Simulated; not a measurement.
# TaC (Fm-3m): thermal expansion from first principles

Wanted: α(T), C_P(T) and B(T) of TaC in the quasi-harmonic approximation.

Method: DFT PBE+D3(BJ), scalar-relativistic, plane waves, PAW.

The database entry behind the starting cell differs from later determinations by our own check (0.1 to 0.3 % short, probably kX units), so it need not match the best structure at ambient conditions.

**1. Starting point**

It takes space group Fm-3m (No. 225, cubic). Conventional cell: a = 4.446 Å, b = 4.446 Å, c = 4.446 Å, α = 90.00°, β = 90.00°, γ = 90.00°. Nearest to Ta lie 6 C at 2.22 Å. C has 6 Ta at 2.22 Å nearest. Farther neighbours are not listed.

**2. A first coarse run**

A cheap single point shows whether the cell is a metal or an insulator and how far it is from rest; that sets the k-mesh and the occupations of what follows.

The input, input.yaml:

```yaml
crystal:
  lattice:
    - [0.0, 2.223, 2.223]
    - [2.223, 0.0, 2.223]
    - [2.223, 2.223, 0.0]
  atoms:
    - { symbol: Ta, position: [0.0, 0.0, 0.0] }
    - { symbol: C, position: [0.5, 0.5, 0.5] }
kpoints:
  mp_grid: { grid: [8, 8, 8] }
hamiltonian:
  xc: pbe
  dispersion: d3bj
scf:
  occupations: { method: gaussian, width: 0.1 }
output:
  forces: true
  stress: true
  eigenvalues: true
```

Command:

```sh
$ dft run input.yaml --threads 4 --pin off --max-ram 8192MiB --backend cpu --events-out ev --progress --plain --runs-dir out
```

Numbers of over 12 decimals in the logs are rounded to 6 here.

The log of the run:

```text
Engine: dft, aarch64-unknown-linux-gnu
Pseudopotentials: kind: paw
Pseudopotential: Ta, paw, valence charge 13, recommended cutoff 420 eV (normal), Ta.paw
Pseudopotential: C, paw, valence charge 4, recommended cutoff 420 eV (normal), C.paw
Functional definition: PBE
  parameter kappa = 0.804
  parameter beta = 0.066725
  exchange = pbe_x(kappa = kappa, mu = beta*pi^2/3)
  correlation = pbe_c(beta = beta)
Crystal: 2 atoms, lattice volume = 21.971 Å³
Basis set: ecut = 420 eV, 411 PW (Γ), exchange–correlation on 48×48×48 points (8 copies of the dense FFT grid, shifted against one another)
Bands: 13, of which v1, the nominal top of the filled ones, is band 9 counted from 1 (8 counted from 0)
Symmetry: 48 space group operations
Space group: Fm-3m (ITA 225), of the structure as read, at distance tolerance 2.8e-5 Å
k-points: 29 of 512
Non-local potential: Ta, projectors of the file, l = 0: 3, l = 1: 2, l = 2: 2, l = 3: 1
Non-local potential: C, projectors of the file, l = 0: 2, l = 1: 2, l = 2: 1
PAW form: soft (Blöchl's): semilocal exchange-correlation on the pseudo side does not see the compensation charge
PAW one-centre angular grid: Ta, 590 points (default); XC on 64 Gauss nodes
PAW one-centre angular grid: C, 110 points (default); XC on 64 Gauss nodes
Initial density: superposition of atomic densities (neutral atoms: chi_scale 0, normalization atom), corrected by the library's trained network
Initial wavefunctions: pseudopotential atomic-orbital guess
Functional: x = pbe(κ = 0.804, μ = 0.219515), c = pbe(β = 0.066725)
SCF iter   1: F=—  HF=-10185.300376 eV  |F-HF|=—  |Δ(HF+E_count)|=         —  Δρ=2.06e-3  dr2=8.00e-4  ethr=1.77e-3  ⟨swp⟩=5.4  Hψ=1973  notcnv=0
preconditioner: auto → none  [insulator: Δε(μ)=0.364 eV  Ē_g=10.403 eV  σ=0.100 eV  W_gap=0.80  n_scr=8 (ndim 8)  ℏωp=23.8 eV  f_vac=0.000  D(μ)=1.01/eV (n_scr^D=14)  ε∞_Penn≈6.2]
SCF iter   2: F=—  HF=-10185.300425 eV  |F-HF|=—  |Δ(HF+E_count)|=   4.86e-5  Δρ=1.00e-3  dr2=1.42e-4  ethr=4.71e-6  ⟨swp⟩=2.3  Hψ=778  notcnv=0
SCF iter   3: F=—  HF=-10185.300472 eV  |F-HF|=—  |Δ(HF+E_count)|=   4.74e-5  Δρ=1.17e-4  dr2=1.49e-6  ethr=8.35e-7  ⟨swp⟩=2.1  Hψ=479  notcnv=0
SCF iter   4: F=—  HF=-10185.300466 eV  |F-HF|=—  |Δ(HF+E_count)|=   6.38e-6  Δρ=2.73e-5  dr2=3.98e-8  ethr=8.77e-9  ⟨swp⟩=2.0  Hψ=608  notcnv=0
iter 5 did not close the SCF: its close was put off for the readings that it lacked (scf_convergence_deferred on its scf_iter line)
SCF iter   5: F=-10185.300466 eV  HF=-10185.300466 eV  |F-HF|=1.31e-9  |Δ(HF+E_count)|=   5.57e-8  Δρ=5.86e-6  dr2=2.09e-9  ethr=2.34e-10  ⟨swp⟩=2.6  Hψ=524  notcnv=0
SCF iter   6: F=-10185.300466 eV  HF=-10185.300466 eV  |F-HF|=1.09e-11  |Δ(HF+E_count)|=   1.75e-9  Δρ=3.59e-7  dr2=1.24e-11  ethr=1.23e-11  ⟨swp⟩=2.7  Hψ=1219  notcnv=0
SCF 1 converged in 6 iterations: F = -10185.300466 eV  dr2 = 1.24e-11
  greatest PAW one-centre occupation: 0.999 electrons in one spin orbital (limit 2), on the Ta atom at site 0 (counted from 0), in its partial waves of l = 0
SCF converged after 6 iterations
Free energy (F): -10185.300466 eV
Harris-Foulkes:  -10185.300466 eV  (|F-HF|=1.09e-11)
Internal energy: -10185.295336 eV  (E = F + TS)
E sigma→0 (E₀):  -10185.297901 eV
Entropy (-TS):   -0.005130 eV (-2.565 meV/atom)
Fermi energy:    20.361589 eV
--- Per-component energies (eV) ---
  E_band       = -62.076414
  E_kinetic    = 457.696701
  E_local      = -548.687800  (includes V_loc(G=0)·N_el)
  E_nonlocal   = 41.126181
  E_hartree    = 186.989692
  E_xc         = -268.374171
  E_vxc        = -266.104816  (∫ρ·V_xc dr)
  E_paw        = -8496.022141  (= ΣΔE_a)
  E_vpaw       = -120.086172  (= ΣTr[D̂ρ^β])
  E_aug_tail   = 0.000142  (compensation charges beyond the density's cutoff)
  E_ewald      = -1557.098026
  E_disp       = -0.925913  (pairwise vdW)
  E_smearing   = -0.005130  (= −TS)
  E_closure    = 0.000000  (closes the sum)
  Σ components = -10185.300466   (vs F -10185.300466, Δ=0.00e0)
--- Forces (eV/Å), atoms counted from 1 ---
  atom   1  Ta    -0.00000000     0.00000000    -0.00000000
  atom   2  C      0.00000000    -0.00000000    -0.00000000
  max |Σ_I F_I| component: 3.88e-30 eV/Å
--- Stress (GPa, compression-positive) ---
       -0.289320      -0.000000      -0.000000
       -0.000000      -0.289320       0.000000
       -0.000000       0.000000      -0.289320
  P = ⅓ Tr σ = -0.2893 GPa (-2.893 kbar)
--- Band table (eV; the first three rows and the last of 29) ---
  k-point 0: bands = [... 5 lower, 18.8143, 18.8143, 18.8143, 19.6649, 19.6649, 19.6649, 20.8269, 20.8269]
  k-point 1: bands = [... 5 lower, 17.1706, 17.6782, 17.6782, 19.4850, 19.4850, 20.4568, 23.0122, 23.0122]
  k-point 2: bands = [... 5 lower, 14.9011, 16.0316, 16.0316, 20.5936, 20.5936, 21.1889, 25.9702, 25.9702]
  k-point 28: bands = [... 5 lower, 14.8395, 15.1399, 15.1399, 21.7813, 21.7813, 24.3145, 25.1918, 26.6119]
```

Run time: 0.32 s. Hardware: 4 threads of Arm Neoverse V1, shared host; peak memory 0.23 GiB.

In the SCF lines HF is the Harris–Foulkes energy and dr2 the Hartree energy of the density residual, in eV; the loop may stop once dr2 is under the threshold and the program's other checks hold. Hψ counts applications of the Hamiltonian.

Numbers from this step:

* pressure: -0.2893 GPa
* volume per atom: 10.99 Å³
* gap on the k-mesh: 0 eV

The start is under -0.29 GPa at this level and looks like a metal on this mesh.

**3. Relaxation**

Phonons are second derivatives about a minimum, so cell and atoms are relaxed first, inside the symmetry of the start.

input.yaml, the sections that differ from step 2:

```yaml
kpoints:
  mp_grid: { grid: [16, 16, 16] }
output:
  forces: true
  stress: true
  eigenvalues: true
  write_density: true
  write_potential: true
  elf: true
  volumetric_format: npy
relax:
  adjacent_minimum: "off"
  f_tol: 0.005
  max_steps: 80
  cell: { stress_tol: 0.05 }
# crystal, hamiltonian, scf: as in step 2
```

The log of the run:

```text
[...]
Crystal: 2 atoms, lattice volume = 21.971 Å³
Basis set: ecut = 420 eV, 411 PW (Γ), exchange–correlation on 48×48×48 points (8 copies of the dense FFT grid, shifted against one another)
Bands: 13, of which v1, the nominal top of the filled ones, is band 9 counted from 1 (8 counted from 0)
Symmetry: 48 space group operations
[...]
k-points: 145 of 4096
[...]
SCF iter   1: F=—  HF=-10185.307752 eV  |F-HF|=—  |Δ(HF+E_count)|=         —  Δρ=1.87e-3  dr2=5.27e-4  ethr=1.77e-3  ⟨swp⟩=5.4  Hψ=9822  notcnv=0
[...]
SCF iter   6: F=-10185.307887 eV  HF=-10185.307887 eV  |F-HF|=6.64e-10  |Δ(HF+E_count)|=   6.29e-9  Δρ=3.10e-6  dr2=1.07e-9  ethr=3.37e-11  ⟨swp⟩=6.0  Hψ=10013  notcnv=0
SCF 1 converged in 6 iterations: F = -10185.307887 eV  dr2 = 1.07e-9
[...]
relax step   1: F+E_penalty+E_count = -10185.30788676 eV  Δ(F+E_penalty+E_count) = +0.000e0 eV  max|allowed force component| = 3.550e-30 eV/Å  Δτ_max = 0.0000 Å  P = -0.363 GPa  Ω = 21.971 Å³  (6 SCF iters, dr2 threshold 1.00e-7 eV, accepted)
Crystal: 2 atoms, lattice volume = 21.934 Å³
[...]
iter 1 solved again at ethr=1.73e-7 eV; its pass at ethr=3.10e-3 eV (dr2=2.95e-5 eV) is discarded
[...]
SCF iter   6: F=-10185.307976 eV  HF=-10185.307976 eV  |F-HF|=9.09e-12  |Δ(HF+E_count)|=  1.09e-11  Δρ=1.08e-7  dr2=2.27e-12  ethr=1.00e-12  ⟨swp⟩=4.4  Hψ=7917  notcnv=0
SCF 2 converged in 6 iterations: F = -10185.307976 eV  dr2 = 2.27e-12
relax step   2: F+E_penalty+E_count = -10185.30797597 eV  Δ(F+E_penalty+E_count) = -8.921e-5 eV  max|allowed force component| = 2.071e-30 eV/Å  Δτ_max = 0.0000 Å  P = +0.207 GPa  Ω = 21.934 Å³  energy of the carried Pulay correction = +7.140e-5 eV  (6 SCF iters, dr2 threshold 2.00e-7 eV, accepted)
Crystal: 2 atoms, lattice volume = 21.948 Å³
[...]
SCF iter   6: F=-10185.307959 eV  HF=-10185.307959 eV  |F-HF|=1.82e-12  |Δ(HF+E_count)|=  5.46e-12  Δρ=3.86e-8  dr2=2.92e-13  ethr=1.00e-12  ⟨swp⟩=4.0  Hψ=7494  notcnv=0
SCF 3 converged in 6 iterations: F = -10185.307959 eV  dr2 = 2.92e-13
relax step   3: F+E_penalty+E_count = -10185.30795860 eV  Δ(F+E_penalty+E_count) = +1.737e-5 eV  max|allowed force component| = 1.939e-30 eV/Å  Δτ_max = 0.0000 Å  P = -0.000 GPa  Ω = 21.948 Å³  energy of the carried Pulay correction = +4.544e-5 eV  (6 SCF iters, dr2 threshold 1.07e-7 eV, accepted)
[...]
SCF iter   1: F=—  HF=-10185.307930 eV  |F-HF|=—  |Δ(HF+E_count)|=         —  Δρ=3.04e-6  dr2=6.65e-10  ethr=6.31e-8  ⟨swp⟩=3.2  Hψ=14921  notcnv=0
eigensolver tolerance schedule: the retry pair's looser diagonalisation over-reported the residual by 16131.51 of it (diagonalisation noise at 0.49 of the residual, at the tolerance the schedule requests for it); recorded, not acted on — ethr = c·dr2/N_el stays at c = 1.0e-1
SCF iter   2: F=—  HF=-10185.307930 eV  |F-HF|=—  |Δ(HF+E_count)|=   4.69e-7  Δρ=1.48e-6  dr2=9.61e-11  ethr=3.91e-12  ⟨swp⟩=3.1  Hψ=3690  notcnv=0
[...]
SCF iter   7: F=-10185.307930 eV  HF=-10185.307930 eV  |F-HF|=1.82e-12  |Δ(HF+E_count)|=  3.64e-12  Δρ=6.43e-10  dr2=1.20e-16  ethr=1.00e-12  ⟨swp⟩=2.1  Hψ=4934  notcnv=0
SCF 4 converged in 7 iterations: F = -10185.307930 eV  dr2 = 1.20e-16
relax step   4: F+E_penalty+E_count = -10185.30793043 eV  Δ(F+E_penalty+E_count) = +2.818e-5 eV  max|allowed force component| = 1.791e-30 eV/Å  Δτ_max = 0.0000 Å  P = -0.003 GPa  Ω = 21.948 Å³  stress off target by 2.76e-3 GPa  SCF on the basis re-selected at this cell (its energy is not comparable with the rows above)  (7 SCF iters)
basis re-selected at this cell: Δ(F+E_penalty+E_count) = +2.818e-5 eV, ΔP = -0.002 GPa vs the last step (what re-selecting the basis moved, of the pressure what is left beyond the Pulay correction that the steps carried, after the strain that the cell walked since its last selection, with what the two solves' SCF thresholds leave and, on support functions, any second-order correction that the steps lacked; it is no m [...]
SCF converged after 7 iterations
Free energy (F): -10185.307930 eV
[...]
Internal energy: -10185.306335 eV  (E = F + TS)
E sigma→0 (E₀):  -10185.307133 eV
Entropy (-TS):   -0.001596 eV (-0.798 meV/atom)
Fermi energy:    20.157978 eV
[...]
--- Stress (GPa, compression-positive) ---
       -0.002759      -0.000000      -0.000000
       -0.000000      -0.002759      -0.000000
       -0.000000      -0.000000      -0.002759
  P = ⅓ Tr σ = -0.0028 GPa (-0.028 kbar)
--- Band table (eV; the first three rows and the last of 145) ---
  k-point 0: bands = [... 5 lower, 18.8375, 18.8375, 18.8375, 19.6839, 19.6839, 19.6839, 20.8540, 20.8540]
  k-point 1: bands = [... 5 lower, 18.2287, 18.5754, 18.5754, 19.3313, 19.3313, 20.0558, 21.6890, 21.6890]
  k-point 2: bands = [... 5 lower, 17.1904, 17.6980, 17.6980, 19.5089, 19.5089, 20.4796, 23.0393, 23.0393]
  k-point 144: bands = [... 5 lower, 14.8569, 15.1597, 15.1597, 21.8067, 21.8067, 24.3484, 25.2261, 26.6492]
--- Relaxed structure (3 steps of the walk, 3 accepted, 1 SCFs on fresh bases) ---
  F+E_penalty+E_count = -10185.30793043 eV   max|allowed force component| = 1.791e-30 eV/Å   (the final SCF, on the basis selected at the relaxed cell)
  cell:  # Å, volume = 21.9476 Å³
    - [0, 2.222214, 2.222214]
    - [2.222214, 0, 2.222214]
    - [2.222214, 2.222214, 0]
  atoms:
    - { symbol: Ta, position: [0, 0, 0] }
    - { symbol: C, position: [0.5, 0.5, 0.5] }
```

Elapsed: 3.5 s, on 4 threads; peak memory 0.32 GiB; 13 s of CPU time.

Little changed from the start: no atom moved by 0.005 Å and no cell edge by 0.1 %.

This step gave:

```
pressure        : -0.002759 GPa
volume per atom : 10.97 Å³
```

Electrostatic potential energy in the ac plane of the conventional cell at fractional y = 0.000, with atoms of Ta and C within 0.2 Å of it. With pseudopotentials it is smooth inside the atoms' cores, unlike the true potential.

Ten even steps from '_' (-65 eV) to '@' (18 eV), each cell a mean:
```
__::**%%@@##::..++%%@@##==..
--++##@@@@@@##**%%@@@@%%**==
####@@@@@@@@@@@@@@@@@@@@%%##
@@@@@@@@@@@@%%%%%%@@@@@@@@@@
%%@@@@@@@@##**++**%%@@@@@@%%
==**@@@@##++::..--**%%@@%%++
__==%%@@##--____..++%%@@**..
..++%%@@##==..__::**%%@@##::
**%%@@@@%%**==--++##@@@@@@##
@@@@@@@@@@%%######@@@@@@@@@@
%%%%@@@@@@@@@@@@@@@@@@@@@@%%
++**%%@@@@@@%%%%@@@@@@@@##**
..--**%%@@%%++==**@@@@##++::
__..++%%@@**..__==%%@@##--__
```
Columns run along a (4.4 Å; values clipped at the 3rd and 97th percentile), rows up along c (4.4 Å), edges of the conventional cell, whose origin can differ from the input's. Atoms in or near the plane, at fractional coordinates: Ta at (0.00, 0.00), Ta at (0.50, 0.50), C at (0.50, 0.00), C at (0.00, 0.50).

Valence density in the ac plane of the conventional cell at fractional y = 0.000, with atoms of Ta and C within 0.2 Å of it. It is the smooth field of the valence electrons, not physical close to the nuclei.

Ten even steps from '0' (0.3 e/Å³) to '9' (4.4 e/Å³), each cell a mean:
```
99400233210279
85100122100037
21000001000002
00000001000000
11000145300001
32101599830012
33102898951123
32102799940023
21000378510012
10000022100000
10000000000000
53000011100014
98300123210159
89511233310289
```
Columns run along a (4.4 Å), rows up along c (4.4 Å), edges of the conventional cell, whose origin can differ from the input's. Atoms in or near the plane, at fractional coordinates: Ta at (0.00, 0.00), Ta at (0.50, 0.50), C at (0.50, 0.00), C at (0.00, 0.50).

ELF in the ac plane of the conventional cell at fractional y = 0.000, with atoms of Ta and C within 0.2 Å of it. It is the smooth field of the valence electrons, not physical close to the nuclei.

Ten even steps from '0' (0.12) to '9' (0.76), each cell a mean:
```
38627942793385
88316999983168
42014677753113
33321122112333
99730367521589
68932886851797
06934830672792
27933853862794
99831688831699
77531134201467
21123333332112
75215899973036
68517976893288
06727920693483
```
Columns run along a (4.4 Å), rows up along c (4.4 Å), edges of the conventional cell, whose origin can differ from the input's. Atoms in or near the plane, at fractional coordinates: Ta at (0.00, 0.00), Ta at (0.50, 0.50), C at (0.50, 0.00), C at (0.00, 0.50).

**4. Relaxing to small residual forces and stress**

The relaxation is repeated with tighter thresholds on force and stress, since phonons are sensitive to what is left; a change of mesh or smearing in the input moves the cell too.

The input, input.yaml:

```yaml
crystal:
  lattice:
    - [0.0, 2.2222137718, 2.2222137718]
    - [2.2222137718, 0.0, 2.2222137718]
    - [2.2222137718, 2.2222137718, 0.0]
  atoms:
    - { symbol: Ta, position: [0.0, 0.0, 0.0] }
    - { symbol: C, position: [0.5, 0.5, 0.5] }
kpoints:
  mp_grid: { grid: [16, 16, 16] }
hamiltonian:
  xc: pbe
  dispersion: d3bj
scf:
  occupations: { method: methfessel_paxton, width: 0.2 }
output:
  forces: true
  stress: true
  eigenvalues: true
relax:
  adjacent_minimum: "off"
  f_tol: 0.001
  max_steps: 60
  cell: { stress_tol: 0.01 }
```

The log of the run:

```text
[...]
Crystal: 2 atoms, lattice volume = 21.948 Å³
Basis set: ecut = 420 eV, 411 PW (Γ), exchange–correlation on 48×48×48 points (8 copies of the dense FFT grid, shifted against one another)
Bands: 13, of which v1, the nominal top of the filled ones, is band 9 counted from 1 (8 counted from 0)
Symmetry: 48 space group operations
[...]
k-points: 145 of 4096
[...]
k-point 144: bands = [... 5 lower, 14.8583, 15.1612, 15.1612, 21.8084, 21.8084, 24.3500, 25.2280, 26.6514]
--- Relaxed structure (3 steps of the walk, 3 accepted, 1 SCFs on fresh bases) ---
[...]
cell:  # Å, volume = 21.9461 Å³
    - [0.0, 2.222161, 2.222161]
    - [2.222161, 0, 2.222161]
    - [2.222161, 2.222161, 0]
  atoms:
    - { symbol: Ta, position: [0, 0, 0] }
    - { symbol: C, position: [0.5, 0.5, 0.5] }
[key lines of the parts left out:]
SCF converged after 4 iterations
Free energy (F): -10185.306275 eV
Fermi energy:    20.161482 eV
P = ⅓ Tr σ = -0.0001 GPa (-0.001 kbar)
```

The job ended after 3 s (4 threads; peak memory 0.29 GiB; 11 s of CPU time).

Little changed from the start: no atom moved by 0.005 Å and no cell edge by 0.1 %.

This step gave:

| Item | Value |
| --- | --- |
| pressure | -1.29e-4 GPa |

The residual pressure is -1.3e-4 GPa, small enough for phonons.

(Part 1 of 2 ends here.)

[Logs are printed without paths, hosts, clocks, repeated set-up lines and the standing remarks that a program may print on its own settings, such as how far it seeks lower states.]

[Hosts, paths, dates, database ids (printed as entryN), source tags and the programs' standing remarks are cut or masked in the printed files.]

[A step with changed settings may run another functional than the one named; its input shows which.]
